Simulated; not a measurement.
**AlN (F-43m): Al_i (6-fold void), q = +2**

How does the lattice of AlN (F-43m) respond to Al_i (6-fold void) at charge +2, and which states lie at the filling edge? The model is a cell of 54 host atoms with 1 Al put in.

Program: an electronic-structure code. Level of theory: plane-wave PAW DFT, r2SCAN; relaxation and single points of a defect supercell at fixed charge in a uniform background. Results are calculated unless marked as measured.

## Step 1: Starting point

The cell holds 55 atoms: 28 Al and 27 N. Its edges and angles: a = 9.270 Å, b = 9.270 Å, c = 9.270 Å, α = 60.0°, β = 60.0°, γ = 60.0°. It derives from AlN (space group F-43m). Nearest the centre at fractional (0.875, 0.208, 0.208): Al55 at 0.00 Å, N2 at 1.81 Å, N40 at 1.81 Å, N44 at 1.81 Å, Al7 at 1.81 Å, Al3 at 1.81 Å, Al45 at 1.81 Å, Al1 at 2.84 Å. The cell carries charge +2.

Coordinates:

```xyz
55
Lattice="0.0000 6.5546 6.5546 6.5546 0.0000 6.5546 6.5546 6.5546 0.0000" Properties=species:S:1:pos:R:3 pbc="T T T"
Al    0.0000    0.0000    0.0000
N     1.0924    1.0924    1.0924
Al    2.1849    2.1849    0.0000
N     3.2773    3.2773    1.0924
Al    4.3698    4.3698    0.0000
N     5.4622    5.4622    1.0924
Al    2.1849    0.0000    2.1849
N     3.2773    1.0924    3.2773
Al    4.3698    2.1849    2.1849
N     5.4622    3.2773    3.2773
Al    6.5546    4.3698    2.1849
N     7.6471    5.4622    3.2773
Al    4.3698    0.0000    4.3698
N     5.4622    1.0924    5.4622
Al    6.5546    2.1849    4.3698
N     7.6471    3.2773    5.4622
Al    8.7395    4.3698    4.3698
N     9.8320    5.4622    5.4622
Al    0.0000    2.1849    2.1849
N     1.0924    3.2773    3.2773
Al    2.1849    4.3698    2.1849
N     3.2773    5.4622    3.2773
Al    4.3698    6.5546    2.1849
N     5.4622    7.6471    3.2773
Al    2.1849    2.1849    4.3698
N     3.2773    3.2773    5.4622
Al    4.3698    4.3698    4.3698
N     5.4622    5.4622    5.4622
Al    6.5546    6.5546    4.3698
N     7.6471    7.6471    5.4622
Al    4.3698    2.1849    6.5546
N     5.4622    3.2773    7.6471
Al    6.5546    4.3698    6.5546
N     7.6471    5.4622    7.6471
Al    8.7395    6.5546    6.5546
N     9.8320    7.6471    7.6471
Al    0.0000    4.3698    4.3698
N     1.0924    5.4622    5.4622
Al    2.1849    6.5546    4.3698
N     3.2773    7.6471    5.4622
Al    4.3698    8.7395    4.3698
N     5.4622    9.8320    5.4622
Al    2.1849    4.3698    6.5546
N     3.2773    5.4622    7.6471
Al    4.3698    6.5546    6.5546
N     5.4622    7.6471    7.6471
Al    6.5546    8.7395    6.5546
N     7.6471    9.8320    7.6471
Al    4.3698    4.3698    8.7395
N     5.4622    5.4622    9.8320
Al    6.5546    6.5546    8.7395
N     7.6471    7.6471    9.8320
Al    8.7395    8.7395    8.7395
N     9.8320    9.8320    9.8320
Al    2.7311    7.1009    7.1009
```

The host's dielectric constants go in as inputs: 4.64 for the electrons alone, 8.52 with the ions, computed on the host (DFPT, PBEsol, on the r2SCAN cell), and a cell off the functional's own equilibrium shifts the ionic part.

The cell's shortest repeat is 9.3 Å.

The run is spin-polarised, with the moment locked to 1 μB.

## Step 2: Relaxing the atoms, r2SCAN

Random displacements of about 0.05 Å break the site symmetry at the start, so that the relaxation can reach a distorted minimum if there is one. Forces are taken at one point at (¼, ¼, ¼). The cell holds 2 electrons fewer than the neutral one, with a uniform background that keeps it neutral on the whole. The electron count is odd, so at least one spin is unpaired; this run locks the moment at 1 μB.

qp2_M1.relax/input.yaml reads:

```yaml
crystal:
  lattice:
    - [0.0, 2.18487925, 2.18487925]
    - [2.18487925, 0.0, 2.18487925]
    - [2.18487925, 2.18487925, 0.0]
  atoms:
    - { symbol: Al, position: [0.0, 0.0, 0.0] }
    - { symbol: "N", position: [0.25, 0.25, 0.25] }
  supercell: [3, 3, 3]
  defects:
    - { interstitial: { symbol: Al, position: [0.875, 0.208333, 0.208333] } }
total_charge: 2
basis:
  ecutwfc: 500
  xc_grid: 2
hamiltonian:
  xc: r2scan
kpoints:
  mp_grid: { grid: [1, 1, 1], shift: [0.25, 0.25, 0.25] }
magnetization:
  spin_polarized: true
  initial_magnetization: 1
  spin_locking: { lock_magnetization: hard }
scf:
  occupations: { method: fixed }
  max_iter: 60
output:
  forces: true
  charged_corrections: { epsilon: 4.64, static_epsilon: 8.52 }
relax:
  f_tol: 0.02
  max_steps: 80
  random_displacement: { amplitude: 0.05, seed: 7007 }
checkpoint:
  write: "../qp2_M1.relax.run"
  compress: false
  write_wavefunctions: true
  write_every: 100000
```

Run with:

```sh
> dft run input.yaml --threads 4 --pin off --max-ram 7536MiB --backend cpu --events-out ev --progress --plain --runs-dir out
```

Numbers of over 12 decimals in the logs are rounded to 6 here.

What it wrote:

```text
[... repeated set-up lines and file paths are left out, and long positions are rounded to six places ...]
Warning: This run holds its total moment fixed (magnetization.spin_locking.lock_magnetization: hard) and mixes its density by anderson or broyden (scf.mixing.algorithm, typed or taken by auto). [...]
Engine: dft, aarch64-unknown-linux-gnu
Pseudopotentials: kind: paw
Pseudopotential: Al, paw, valence charge 3, recommended cutoff 500 eV (meta_gga), Al.paw
Pseudopotential: N, paw, valence charge 5, recommended cutoff 500 eV (meta_gga), N.paw
Functional definition: r2SCAN
  parameter k0 = 0.174
  parameter k1 = 0.065
  parameter a1 = 4.9479
  exchange = r2scan_x(k0 = k0, k1 = k1, a1 = a1)
  correlation = r2scan_c
Crystal: 55 atoms, lattice volume = 563.217 Å³
Basis set: ecut = 500 eV, 14331 PW (Γ), exchange–correlation on 144×144×144 points (8 copies of the dense FFT grid, shifted against one another)
Bands: 164, of which v1, the nominal top of the filled ones, is band 109 counted from 1 (108 counted from 0)
Symmetry: 1 space group operations
k-points: 1
Non-local potential: Al, projectors of the file, l = 0: 2, l = 1: 2, l = 2: 1
Non-local potential: N, projectors of the file, l = 0: 2, l = 1: 2, l = 2: 1
PAW form: soft (Blöchl's): semilocal exchange-correlation on the pseudo side does not see the compensation charge
PAW frozen core: Al, regenerated for the run's functional (the file was generated under x = pbe(κ = 0.804, μ = 0.219515), c = pbe(β = 0.066725))
PAW frozen core: N, regenerated for the run's functional (the file was generated under x = pbe(κ = 0.804, μ = 0.219515), c = pbe(β = 0.066725))
PAW one-centre angular grid: Al, 302 points (default); XC on 160 Gauss nodes
PAW one-centre angular grid: N, 302 points (default); XC on 160 Gauss nodes
Initial density: superposition of atomic densities (chi_scale 0.1, normalization cell, long waves kept (reshape's long-wave potential 0.14 eV rms))
Starting moments: Σ|m| = 1 μB on 55 of 55 sites
Initial wavefunctions: pseudopotential atomic-orbital guess
Functional: x = r2scan, c = r2scan; τ floored in thin density (d = 2e-4 eV/Å³)
SCF iter   1: F=—  HF=-25638.463246 eV  |F-HF|=—  |Δ(HF+E_count)|=         —  Δρ=7.24e-2 (↑7.24e-2 ↓7.24e-2)  dr2=1.46e2  dr2_τ=4.17e0  dr2_m=1.28e-1  M=1.000 μB ∫|m|=1.010 μB  β_m=1.20  ethr=3.10e-3  ⟨swp⟩=5.0  Hψ=1146  notcnv=0  defer=104
preconditioner: auto → Resta (q_TF=auto, 2.327 Å⁻¹)  ε∞=3.3  [insulator: Δε(μ)=2.365 eV  Ē_g=15.335 eV  n_scr=112 (ndim 8)  ℏωp=23.0 eV  f_vac=0.000  ε∞_Penn≈3.3]
spin=Collinear: Resta preconditioning applied to the charge; magnetization (m = ρ↑ − ρ↓) channel mixes plain (no charge-response kernel on spin).
SCF iter   2: F=—  HF=-25609.305388 eV  |F-HF|=—  |Δ(HF+E_count)|=    2.92e1  Δρ=3.69e-2 (↑3.69e-2 ↓3.69e-2)  dr2=3.93e1  dr2_τ=3.65e-1  dr2_m=2.46e-3  M=1.000 μB ∫|m|=1.099 μB  β_m=1.20  ethr=3.10e-3  ⟨swp⟩=3.0  Hψ=576  notcnv=0  defer=106  κ⁻¹=1.0e0(r=1)
SCF iter   3: F=—  HF=-25603.966964 eV  |F-HF|=—  |Δ(HF+E_count)|=    5.34e0  Δρ=1.83e-2 (↑1.83e-2 ↓1.83e-2)  dr2=5.02e0  dr2_τ=5.16e-2  dr2_m=1.48e-3  M=1.000 μB ∫|m|=1.122 μB  β_m=1.20  ethr=3.10e-3  ⟨swp⟩=3.0  Hψ=515  notcnv=0  defer=106  κ⁻¹=6.3e-2(r=2)
SCF iter   4: F=—  HF=-25604.416367 eV  |F-HF|=—  |Δ(HF+E_count)|=   4.49e-1  Δρ=1.22e-2 (↑1.22e-2 ↓1.22e-2)  dr2=1.77e0  dr2_τ=2.56e-2  dr2_m=3.54e-4  M=1.000 μB ∫|m|=1.111 μB  β_m=1.20  ethr=2.31e-3  ⟨swp⟩=2.0  Hψ=292  notcnv=0  defer=106  κ⁻¹=6.3e-3(r=3)
SCF iter   5: F=—  HF=-25604.573504 eV  |F-HF|=—  |Δ(HF+E_count)|=   1.57e-1  Δρ=1.69e-3 (↑1.58e-3 ↓1.69e-3)  dr2=5.14e-2  dr2_τ=8.17e-4  dr2_m=5.28e-4  M=1.000 μB ∫|m|=1.091 μB  β_m=1.20  ethr=8.15e-4  ⟨swp⟩=2.0  Hψ=372  notcnv=0  defer=105  κ⁻¹=1.3e-4(r=4)
SCF iter   6: F=—  HF=-25604.572170 eV  |F-HF|=—  |Δ(HF+E_count)|=   1.33e-3  Δρ=9.07e-4 (↑9.07e-4 ↓8.61e-4)  dr2=1.50e-2  dr2_τ=1.73e-4  dr2_m=1.72e-4  M=1.000 μB ∫|m|=1.092 μB  β_m=1.20  ethr=2.37e-5  ⟨swp⟩=3.0  Hψ=423  notcnv=0  defer=107  κ⁻¹=1.1e-4(r=5)
SCF iter   7: F=—  HF=-25604.574335 eV  |F-HF|=—  |Δ(HF+E_count)|=   2.16e-3  Δρ=3.61e-4 (↑3.39e-4 ↓3.61e-4)  dr2=1.78e-3  dr2_τ=2.31e-5  dr2_m=9.61e-6  M=1.000 μB ∫|m|=1.093 μB  β_m=1.20  ethr=6.93e-6  ⟨swp⟩=3.0  Hψ=397  notcnv=0  defer=107  κ⁻¹=1.3e-5(r=6)
SCF iter   8: F=—  HF=-25604.574332 eV  |F-HF|=—  |Δ(HF+E_count)|=   2.40e-6  Δρ=2.39e-4 (↑2.36e-4 ↓2.39e-4)  dr2=7.46e-4  dr2_τ=1.03e-5  dr2_m=3.36e-6  M=1.000 μB ∫|m|=1.093 μB  β_m=1.20  ethr=8.18e-7  ⟨swp⟩=2.5  Hψ=448  notcnv=0  defer=107  κ⁻¹=3.3e-6(r=7)
SCF iter   9: F=—  HF=-25604.574577 eV  |F-HF|=—  |Δ(HF+E_count)|=   2.45e-4  Δρ=5.98e-5 (↑5.98e-5 ↓5.78e-5)  dr2=8.12e-5  dr2_τ=9.17e-7  dr2_m=4.79e-7  M=1.000 μB ∫|m|=1.092 μB  β_m=1.20  ethr=3.44e-7  ⟨swp⟩=2.0  Hψ=391  notcnv=0  defer=107  κ⁻¹=3.4e-7(r=8)
SCF iter  10: F=—  HF=-25604.574585 eV  |F-HF|=—  |Δ(HF+E_count)|=   7.91e-6  Δρ=2.48e-5 (↑2.48e-5 ↓2.43e-5)  dr2=8.58e-6  dr2_τ=2.13e-7  dr2_m=6.21e-8  M=1.000 μB ∫|m|=1.092 μB  β_m=1.20  ethr=4.61e-9  ⟨swp⟩=2.0  Hψ=908  notcnv=0  κ⁻¹=4.1e-7(r=8)
SCF iter  11: F=-25604.574584 eV  HF=-25604.574584 eV  |F-HF|=5.52e-7  |Δ(HF+E_count)|=   9.68e-7  Δρ=1.46e-5 (↑1.46e-5 ↓1.45e-5)  dr2=2.20e-6  dr2_τ=6.47e-8  dr2_m=1.27e-8  M=1.000 μB ∫|m|=1.092 μB  ethr=3.96e-9  ⟨swp⟩=3.0  Hψ=741  notcnv=0
SCF 1 converged in 11 iterations: F = -25604.574584 eV  dr2 = 2.20e-6
  greatest PAW one-centre occupation: 0.810 electrons in one spin orbital (limit 2), on the N atom at site 43 (counted from 0), in its partial waves of l = 0
relax step   1: F+E_penalty+E_count = -25604.57458385 eV  Δ(F+E_penalty+E_count) = +0.000e0 eV  max|allowed force component| = 1.743e1 eV/Å  Δτ_max = 0.0000 Å  (11 SCF iters, dr2 threshold 1.00e-5 eV, accepted)
[... the SCF cycles and remarks between the steps are left out from here to the last step ...]
relax step   2: F+E_penalty+E_count = -25613.50873371 eV  Δ(F+E_penalty+E_count) = -8.934e0 eV  max|allowed force component| = 7.729e0 eV/Å  Δτ_max = 0.1954 Å  (8 SCF iters, dr2 threshold 1.00e-4 eV, accepted)
relax step   3: F+E_penalty+E_count = -25616.86918436 eV  Δ(F+E_penalty+E_count) = -3.360e0 eV  max|allowed force component| = 1.336e0 eV/Å  Δτ_max = 0.1917 Å  (8 SCF iters, dr2 threshold 1.00e-4 eV, accepted)
relax step   4: F+E_penalty+E_count = -25617.54490373 eV  Δ(F+E_penalty+E_count) = -6.757e-1 eV  max|allowed force component| = 1.494e0 eV/Å  Δτ_max = 0.2000 Å  (7 SCF iters, dr2 threshold 1.00e-4 eV, accepted)
[...]
relax step  10: F+E_penalty+E_count = -25618.87613568 eV  Δ(F+E_penalty+E_count) = -3.116e-3 eV  max|allowed force component| = 6.053e-2 eV/Å  Δτ_max = 0.0064 Å  (8 SCF iters, dr2 threshold 4.87e-7 eV, accepted)
SCF iter   1: F=—  HF=-25618.877292 eV  |F-HF|=—  |Δ(HF+E_count)|=         —  Δρ=1.41e-4 (↑1.41e-4 ↓1.40e-4)  dr2=6.54e-4  dr2_τ=2.01e-4  dr2_m=8.16e-7  M=1.000 μB ∫|m|=1.107 μB  β_m=1.20  ethr=3.18e-6  ⟨swp⟩=4.0  Hψ=647  notcnv=0  defer=107
SCF iter   2: F=—  HF=-25618.877227 eV  |F-HF|=—  |Δ(HF+E_count)|=   6.54e-5  Δρ=9.33e-5 (↑9.33e-5 ↓9.30e-5)  dr2=2.77e-4  dr2_τ=7.95e-7  dr2_m=3.74e-8  M=1.000 μB ∫|m|=1.107 μB  β_m=1.20  ethr=3.01e-7  ⟨swp⟩=1.5  Hψ=345  notcnv=0  defer=98  κ⁻¹=1.0e0(r=1)
SCF iter   3: F=—  HF=-25618.877163 eV  |F-HF|=—  |Δ(HF+E_count)|=   6.42e-5  Δρ=4.05e-5 (↑4.02e-5 ↓4.05e-5)  dr2=4.82e-5  dr2_τ=1.87e-7  dr2_m=8.48e-9  M=1.000 μB ∫|m|=1.107 μB  β_m=1.20  ethr=1.28e-7  ⟨swp⟩=2.0  Hψ=323  notcnv=0  defer=98  κ⁻¹=2.1e-1(r=2)
SCF iter   4: F=—  HF=-25618.876915 eV  |F-HF|=—  |Δ(HF+E_count)|=   2.48e-4  Δρ=1.71e-5 (↑1.69e-5 ↓1.71e-5)  dr2=8.24e-6  dr2_τ=5.25e-8  dr2_m=2.09e-9  M=1.000 μB ∫|m|=1.107 μB  β_m=1.20  ethr=2.22e-8  ⟨swp⟩=2.0  Hψ=389  notcnv=0  defer=98  κ⁻¹=6.5e-3(r=3)
SCF iter   5: F=—  HF=-25618.876914 eV  |F-HF|=—  |Δ(HF+E_count)|=   4.27e-7  Δρ=7.84e-6 (↑7.84e-6 ↓7.54e-6)  dr2=1.52e-6  dr2_τ=8.00e-9  dr2_m=3.31e-9  M=1.000 μB ∫|m|=1.107 μB  β_m=1.20  ethr=3.80e-9  ⟨swp⟩=2.0  Hψ=350  notcnv=0  defer=98  κ⁻¹=4.7e-4(r=4)
SCF iter   6: F=—  HF=-25618.876914 eV  |F-HF|=—  |Δ(HF+E_count)|=   4.98e-8  Δρ=2.88e-6 (↑2.39e-6 ↓2.88e-6)  dr2=1.93e-7  dr2_τ=1.41e-9  dr2_m=3.29e-9  M=1.000 μB ∫|m|=1.107 μB  β_m=1.20  ethr=7.00e-10  ⟨swp⟩=2.0  Hψ=384  notcnv=0  defer=98  κ⁻¹=1.5e-4(r=5)
SCF iter   7: F=—  HF=-25618.876914 eV  |F-HF|=—  |Δ(HF+E_count)|=   1.42e-8  Δρ=1.01e-6 (↑9.65e-7 ↓1.01e-6)  dr2=1.89e-8  dr2_τ=1.79e-10  dr2_m=4.52e-10  M=1.000 μB ∫|m|=1.107 μB  β_m=1.20  ethr=4.61e-11  ⟨swp⟩=3.5  Hψ=771  notcnv=0  κ⁻¹=7.3e-5(r=6)
SCF iter   8: F=-25618.876914 eV  HF=-25618.876914 eV  |F-HF|=1.67e-9  |Δ(HF+E_count)|=   6.95e-9  Δρ=5.89e-7 (↑5.89e-7 ↓5.89e-7)  dr2=5.53e-9  dr2_τ=5.45e-11  dr2_m=3.24e-11  M=1.000 μB ∫|m|=1.107 μB  ethr=8.70e-12  ⟨swp⟩=3.0  Hψ=635  notcnv=0
SCF 11 converged in 8 iterations: F = -25618.876914 eV  dr2 = 5.53e-9
relax step  11: F+E_penalty+E_count = -25618.87691436 eV  Δ(F+E_penalty+E_count) = -7.787e-4 eV  max|allowed force component| = 9.887e-3 eV/Å  Δτ_max = 0.0023 Å  (8 SCF iters, accepted)
NSCF: frozen V_eff on 1 k-points
the band table was solved once a step of the walk had ended and its energy, with any forces and stress, was formed, with the checks that follow a solve (1940 applications of the Hamiltonian). They found nothing against the state; [...]
iter 1 solved again at ethr=2.54e-12 eV; its pass at ethr=3.10e-3 eV (dr2=5.51e-9 eV) is discarded
SCF iter   1: F=—  HF=-25618.876914 eV  |F-HF|=—  |Δ(HF+E_count)|=         —  Δρ=5.89e-7 (↑5.89e-7 ↓5.88e-7)  dr2=5.50e-9  dr2_τ=5.46e-11  dr2_m=3.23e-11  M=1.000 μB ∫|m|=1.107 μB  β_m=1.20  ethr=2.54e-12  ⟨swp⟩=2.0  Hψ=1111  notcnv=0
SCF iter   2: F=-25618.876914 eV  HF=-25618.876914 eV  |F-HF|=1.15e-9  |Δ(HF+E_count)|=   1.07e-9  Δρ=4.39e-7 (↑4.39e-7 ↓4.38e-7)  dr2=3.11e-9  dr2_τ=2.87e-11  dr2_m=1.37e-12  M=1.000 μB ∫|m|=1.107 μB  ethr=2.53e-12  ⟨swp⟩=2.0  Hψ=519  notcnv=0
SCF 12 converged in 2 iterations: F = -25618.876914 eV  dr2 = 3.11e-9
NSCF: frozen V_eff on 1 k-points
the band table was solved once a step of the walk had ended and its energy, with any forces and stress, was formed, with the checks that follow a solve (1275 applications of the Hamiltonian). They found nothing against the state; [...]
SCF converged after 2 iterations
Stability not checked: this state was not tested for a lower state beside it, because the mixer in use, unlike msr1, does not test its closes by its own steps (another_mixer; see scf.mixing.algorithm and scf.lower_state_search)
Magnetization: 1.0000 μB (109.0000 up, 108.0000 down)
Absolute magnetization: 1.1107 μB (∫|ρ↑−ρ↓|, with the PAW one-centre terms)
Spin contamination: 0.0043 ħ² per cell (⟨S²⟩ above its minimum at these occupations)
Per-site moments (μB) at R_I (Å): [(0.00329742, 0.746920), (0.034083, 0.757813), (0.00467118, 0.746321), [... 52 left out ...]
Free energy (F): -25618.876914 eV
Harris-Foulkes:  -25618.876914 eV  (|F-HF|=1.15e-9)
Internal energy: -25618.876914 eV  (E = F + TS)
E sigma→0 (E₀):  -25618.876914 eV
Fermi energy:    10.912670 (↑ 10.912670, ↓ 6.961801) eV
--- Per-component energies (eV) ---
  E_band       = 357.437773
  E_kinetic    = 4362.787203
  E_local      = -6033.799671  (includes V_loc(G=0)·N_el)
  E_nonlocal   = 1473.138462
  E_hartree    = 2127.419381
  E_xc         = -2695.002287
  E_vxc        = -3232.866748  (∫ρ·V_xc dr)
  E_paw        = -16740.924143  (= ΣΔE_a)
  E_vpaw       = -639.766215  (= ΣTr[D̂ρ^β])
  E_aug_tail   = 0.000445  (compensation charges beyond the density's cutoff)
  E_vtau       = 173.105519  (kinetic-family band-sum trace: ∫τ·v_τ [+ j·A + Jᵃ·Aᵃ] dr)
  E_ewald      = -8110.015036
  E_core_change = -2.481269  (= ΣΔE_core)
  E_smearing   = -0.000000  (= −TS)
  E_closure    = 0.000000  (closes the sum)
  E_deformation_potential = 35.281072  (in the stress; not in F)
  Σ components = -25618.876914   (vs F -25618.876914, Δ=0.00e0)
--- Forces (eV/Å), atoms counted from 1 ---
  atom   1  Al     0.00781522     0.00117401     0.00131669
  atom   2  N     -0.00313958     0.00324215     0.00429598
  atom   3  Al     0.00720130     0.00358447     0.00987608
  [... 3 atoms left out ...]
  atom   7  Al     0.00786248     0.00874446     0.00574877
  [... 30 atoms left out ...]
  atom  38  N     -0.00285566    -0.00275303    -0.00173682
  atom  39  Al    -0.00034811     0.00099928     0.00883889
  atom  40  N      0.00315175     0.00318043    -0.00337712
  [... 3 atoms left out ...]
  atom  44  N      0.00249913    -0.00315464     0.00406833
  atom  45  Al     0.00382002     0.00910895     0.00941006
  [... 9 atoms left out ...]
  atom  55  Al    -0.00361617    -0.00285170    -0.00283843
  max |Σ_I F_I| component: 7.86e-2 eV/Å
--- Charged-cell corrections in eV (Makov–Payne, q = +2.000 e, ε = 8.520) ---
  F (periodic)     = -25618.876914  (uncorrected; the corrections below are reported, never added to it)
  E_corr1          = +1.182197  (monopole, q²α_M/2εL)
  F Makov-Payne    = -25617.694718  (F + E_corr1; no measured alignment; for a localised charge, not one spread in a band: unchecked)
  no potential alignment in this run, which stands beside a crystal: run the host's input off dft write-host-input, and read the two finished runs by dft place-levels (neither reads a slab, a wire or a sheet, whose cell leaves a vacuum)
--- Band table (eV) ---
  k-point 0 ↑: bands = ["-9.2582", "-8.2979", "-7.9632", "-7.9628", [... 156 left out ...] "18.6335", "18.8199", "18.8199", "18.9318"]
  k-point 0 ↓: bands = ["-9.1902", "-8.2723", "-7.9033", "-7.9029", [... 156 left out ...] "18.7182", "18.8361", "18.8361", "19.0255"]
--- Relaxed structure (11 steps of the walk, 10 accepted, 0 SCFs on fresh bases) ---
  F+E_penalty+E_count = -25618.87691436 eV   max|allowed force component| = 9.887e-3 eV/Å
  atoms:
    - { symbol: Al, position: [0.018905, -0.015834, -0.016201] }
    - { symbol: N, position: [0.079423, 0.081643, 0.081290] }
    - { symbol: Al, position: [0.015876, -0.009084, 0.348555] }
    [... 3 atoms left out ...]
    - { symbol: Al, position: [0.015882, 0.348903, -0.009442] }
    [... 30 atoms left out ...]
    - { symbol: N, position: [0.755902, 0.088921, 0.088560] }
    - { symbol: Al, position: [0.651144, -0.015833, 0.351554] }
    - { symbol: N, position: [0.748632, 0.081652, 0.412070] }
    [... 3 atoms left out ...]
    - { symbol: N, position: [0.748622, 0.412440, 0.081294] }
    - { symbol: Al, position: [0.657895, 0.348907, 0.348539] }
    [... 9 atoms left out ...]
    - { symbol: Al, position: [0.837279, 0.170296, 0.169930] }
```

The job ended after 3.5 min (4 threads of Arm Neoverse V1, shared host; peak memory 1.8 GiB; 14 min of CPU time).

The steps of the relaxation:

```csv
step,energy less that of the first step (eV),largest force component (eV/Å)
1,0.0000,17.4300
2,-8.9341,7.7287
3,-12.2946,1.3359
4,-12.9703,1.4942
5,-13.3895,1.3493
6,-13.9406,0.8716
7,-14.2390,0.3927
8,-13.7442,1.3282
9,-14.2984,0.0883
10,-14.3016,0.0605
11,-14.3023,0.0099
```

Relaxation step 8 was tried and not accepted.

The atoms that moved most (Å, from the sites as typed, ahead of the random displacement, the mean shift of all atoms taken out):

```csv
atom,dx,dy,dz,length
Al55,-0.498,-0.498,-0.498,0.863
Al45,0.205,0.043,0.043,0.214
Al3,0.043,0.205,0.043,0.214
Al7,0.043,0.043,0.205,0.213
Al39,0.019,0.019,-0.207,0.209
Al43,0.019,-0.207,0.018,0.209
Al1,-0.207,0.019,0.018,0.209
N38,0.074,0.074,0.074,0.128
```

The largest force component ends at 0.0099 eV/Å, within the tolerance of 0.02 eV/Å. The energy fell by 14.30 eV, counted from the randomly displaced start.

Neighbours of Al55 at the end:

```csv
atom,distance (Å)
N40,1.837
N2,1.837
N44,1.837
N38,1.848
Al7,2.341
Al45,2.341
Al3,2.341
Al1,2.440
Al39,2.440
Al43,2.440
```

[end of part 1 of 2]

[Logs are printed without paths, hosts, clocks, repeated set-up lines and the standing remarks that a program may print on its own settings, such as how far it seeks lower states.]

[Hosts, paths, dates, database ids (printed as entryN), source tags and the programs' standing remarks are cut or masked in the printed files.]

[A defect's name tells the site on which it was built; relaxed atoms can leave that site.]

[For some hosts the program warned that the k-mesh of the response run may be too coarse for force constants and the static dielectric constant; such warnings are not shown here.]
